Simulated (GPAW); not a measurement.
# ZnS (Wurtzite-2H): what the settings do to the optical spectrum, part 2 of 2

Settings are changed, step by step, from a base run on ZnS (Wurtzite-2H). The cell comes from an older database entry, whose edges can differ from later determinations, mostly by under a per cent.

GPAW 26.7.0; DFT, PBE, plane-wave PAW (GPAW data sets), scalar-relativistic, RPA, optical limit.

So far, electronic dielectric constant ε∞, mean over x, y and z (by symmetry where fewer were run): step 3 (dielectric function, RPA) 5.51.

The database entry behind the starting cell differs from later determinations by our own check (about 0.4 % short), so it need not match the best structure at ambient conditions.

## 7. Scissors of 1 eV

df.py

```python
from gpaw.response.df import DielectricFunction

df = DielectricFunction('full.gpw', frequencies={'type': 'nonlinear', 'domega0': 0.03, 'omega2': 8},
                        ecut=70,
                        eta=0.12,
                        nbands=61,
                        eshift=1,
                        txt='df.txt')
for direction in ['x', 'z']:
    df.get_dielectric_function(xc='RPA', direction=direction, filename=f'df_{direction}.csv')
```

Command:

```console
$ OMP_NUM_THREADS=1 python df.py
```

Numbers of over 12 decimals in the logs are rounded to 6 here.

Log:

```text
Using integrator: PointIntegrator
NonLinearFrequencyDescriptor(from 0.000 to 48.339 eV, 461 points)
Nonperiodic BCs:  [False False False]
Using integrator: PointIntegrator
NonLinearFrequencyDescriptor(from 0.000 to 48.339 eV, 461 points)
Nonperiodic BCs:  [False False False]

Calculating chi0 body with:
    Ground state adapter containing:
    Number of spins: 1
    Number of kpoints: 864
    Number of irreducible kpoints: 100
    Number of completely occupied states: 18
    Number of partially occupied states: 18

    Linear response parametrization:
    q_c: [0.0, 0.0, 0.0]
[...]
Calculating chi0 optical extensions with:
    Ground state adapter containing:
    Number of spins: 1
    Number of kpoints: 864
    Number of irreducible kpoints: 100
    Number of completely occupied states: 18
    Number of partially occupied states: 18

    Linear response parametrization:
    Number of frequency points: 461
    Planewave cutoff: 70.0
    Number of bands: 61
    Number of planewaves: 99
    Broadening (eta): 0.12
Integrating chi0 head and wings.

Symmetries of q_c:
    Direct symmetries (Uq -> q): 6
    Indirect symmetries (TUq -> q): 6
In total 12 allowed symmetries.

100 groups of equivalent kpoints. 88.425926% reduction.

Integral kind: spectral function wings
```

Wall time 65 s (1 thread of Arm Neoverse V1, shared host); peak memory 0.47 GiB.

Numbers from this step:

```
electronic dielectric constant ε∞, mean over x, y and z (by symmetry where fewer were run) : 4.897
main peak of Im epsilon, first axis                                                        : 6.282 eV
```

The Im ε, E ∥ x has structure finer than the step of the table below, so its rows give means over 0.5 eV, whole bins alone (the curve runs from 0 to 14.0 eV). Peaks (eV: height): base run 5.27: 9.75, 5.82: 9.52; scissors of 1 eV 6.28: 9.79, 6.82: 9.52.

The runs together, line E ∥ x. The Im ε, E ∥ x by photon energy; means over each step:

```tsv
photon energy (eV)	base run	scissors of 1 eV
0.5	0.0181	0.0100
1.0	0.0400	0.0211
1.5	0.0749	0.0345
2.0	0.230	0.0532
2.5	0.586	0.0857
3.0	1.18	0.239
3.5	1.54	0.594
4.0	2.75	1.18
4.5	4.80	1.55
5.0	6.72	2.77
5.5	8.35	4.81
6.0	7.95	6.74
6.5	7.10	8.39
7.0	6.92	7.99
7.5	5.97	7.12
8.0	4.96	6.95
8.5	4.68	6.00
9.0	3.77	4.99
9.5	3.00	4.71
10.0	3.10	3.81
10.5	2.80	3.03
11.0	2.33	3.13
11.5	2.02	2.83
12.0	1.63	2.36
12.5	1.40	2.05
13.0	1.25	1.65
13.5	1.08	1.41
```

ε∞ goes from 5.51 to 4.90 and the main peak goes from 5.28 to 6.28 eV, at about the same cost with the bands' step included (this step alone took 65 s, against 66 s).

## 8. Scissors of 1.5 eV

Changes to df.py since step 7:

```diff
@@ -6,3 +6,3 @@
                         nbands=61,
-                        eshift=1,
+                        eshift=1.5,
                         txt='df.txt')
```

Command:

```console
$ OMP_NUM_THREADS=1 python df.py
```

Log:

```text
Using integrator: PointIntegrator
NonLinearFrequencyDescriptor(from 0.000 to 48.339 eV, 461 points)
Nonperiodic BCs:  [False False False]
Using integrator: PointIntegrator
NonLinearFrequencyDescriptor(from 0.000 to 48.339 eV, 461 points)
Nonperiodic BCs:  [False False False]

Calculating chi0 body with:
    Ground state adapter containing:
    Number of spins: 1
    Number of kpoints: 864
    Number of irreducible kpoints: 100
    Number of completely occupied states: 18
    Number of partially occupied states: 18

    Linear response parametrization:
    q_c: [0.0, 0.0, 0.0]
[...]
Calculating chi0 optical extensions with:
    Ground state adapter containing:
    Number of spins: 1
    Number of kpoints: 864
    Number of irreducible kpoints: 100
    Number of completely occupied states: 18
    Number of partially occupied states: 18

    Linear response parametrization:
    Number of frequency points: 461
    Planewave cutoff: 70.0
    Number of bands: 61
    Number of planewaves: 99
    Broadening (eta): 0.12
Integrating chi0 head and wings.

Symmetries of q_c:
    Direct symmetries (Uq -> q): 6
    Indirect symmetries (TUq -> q): 6
In total 12 allowed symmetries.

100 groups of equivalent kpoints. 88.425926% reduction.

Integral kind: spectral function wings
```

It took 65 s on 1 thread; peak memory 0.47 GiB.

Read-outs, printed or worked out from the files:

```
electronic dielectric constant ε∞, mean over x, y and z (by symmetry where fewer were run) : 4.655
main peak of Im epsilon, first axis                                                        : 6.778 eV
```

The Im ε, E ∥ x has structure finer than the step of the table below, so its rows give means over 0.25 eV, whole bins alone (the curve runs from 0 to 14.0 eV). Peaks (eV: height): base run 5.270: 9.75, 5.816: 9.52; scissors of 1.5 eV 6.765: 9.77, 7.323: 9.53.

The runs together, line E ∥ x. Table of Im ε, E ∥ x by photon energy; means over each step:

```tsv
photon energy (eV)	base run	scissors of 1.5 eV
0.25	0.00882	0.00390
0.50	0.0180	0.00786
0.75	0.0281	0.0120
1.00	0.0397	0.0163
1.25	0.0540	0.0210
1.50	0.0734	0.0262
1.75	0.105	0.0320
2.00	0.194	0.0387
2.25	0.443	0.0467
2.50	0.459	0.0565
2.75	1.05	0.0693
3.00	0.981	0.0874
3.25	1.57	0.118
3.50	1.40	0.206
3.75	2.18	0.453
4.00	2.87	0.475
4.25	3.41	1.05
4.50	4.99	0.993
4.75	5.18	1.58
5.00	6.39	1.41
5.25	9.19	2.19
5.50	7.77	2.88
5.75	8.88	3.43
6.00	7.90	5.01
6.25	6.84	5.20
6.50	7.28	6.45
6.75	6.87	9.20
7.00	7.13	7.82
7.25	6.46	8.91
7.50	5.99	7.94
7.75	5.26	6.90
8.00	4.92	7.31
8.25	4.89	6.90
8.50	4.71	7.17
8.75	4.33	6.49
9.00	3.82	6.04
9.25	3.17	5.31
9.50	2.94	4.97
9.75	3.07	4.93
10.00	3.17	4.75
10.25	2.87	4.40
10.50	2.86	3.87
10.75	2.54	3.23
11.00	2.33	2.99
11.25	2.18	3.11
11.50	2.05	3.21
11.75	1.78	2.92
12.00	1.61	2.90
12.25	1.52	2.59
12.50	1.41	2.37
12.75	1.25	2.22
13.00	1.25	2.09
13.25	1.23	1.82
13.50	1.07	1.65
13.75	0.962	1.55
```

ε∞ goes from 5.51 to 4.65 and the main peak goes from 5.28 to 6.78 eV, at about the same cost with the bands' step included (this step alone took 65 s, against 66 s).

## 9. Runs side by side

Times include the step that made the bands; memory is that of the last step alone.

Times are for 1 thread of Arm Neoverse V1, shared host. The series side by side:

```tsv
no.	run	electronic dielectric constant ε∞, mean over x, y and z (by symmetry where fewer were run)	main peak of Im epsilon, first axis (eV)	time	memory (GiB)
1	dielectric function, RPA	5.514	5.279	10 min	0.47
2	scissors of 0.25 eV	5.339	5.528	10 min	0.47
3	scissors of 0.5 eV	5.179	5.778	10 min	0.47
4	scissors of 0.75 eV	5.033	6.030	10 min	0.47
5	scissors of 1 eV	4.897	6.282	10 min	0.47
6	scissors of 1.5 eV	4.655	6.778	10 min	0.47
```

## 10. What came out

```json
{
 "electronic dielectric constant ε∞, mean over x, y and z (by symmetry where fewer were run) (RPA)": "5.51",
 "main peak of Im epsilon, first axis": "5.28 eV"
}
```

In words: ε∞ moves most in “scissors of 1.5 eV” (-16 %), “scissors of 1 eV” (-11 %) and “scissors of 0.75 eV” (-9 %). On the mesh the gap is 2.24 eV and the least direct gap 2.24 eV. Across the runs of step 9 the electronic dielectric constant ε∞, mean over x, y and z (by symmetry where fewer were run) runs from 4.65 (scissors of 1.5 eV) to 5.51 (dielectric function, RPA). Excitons and phonon-assisted transitions are missing; PBE gaps are as a rule too small, which pulls the onset down and ε∞ up. The sum runs over mesh points, so small or evenly spaced maxima can still be ripples of the mesh. In this version of GPAW the matrix elements of the optical limit are incomplete, which can lower ε − 1 by up to a tenth where first-row anions or d states rule, and shift it by more in d metals.

[Machine, clock and banner lines and Python warnings are left out of the logs.]

[Logs are printed without paths, hosts, clocks, repeated set-up lines and the standing remarks that a program may print on its own settings, such as how far it seeks lower states.]

[Hosts, paths, dates, database ids (printed as entryN), source tags and the programs' standing remarks are cut or masked in the printed files.]
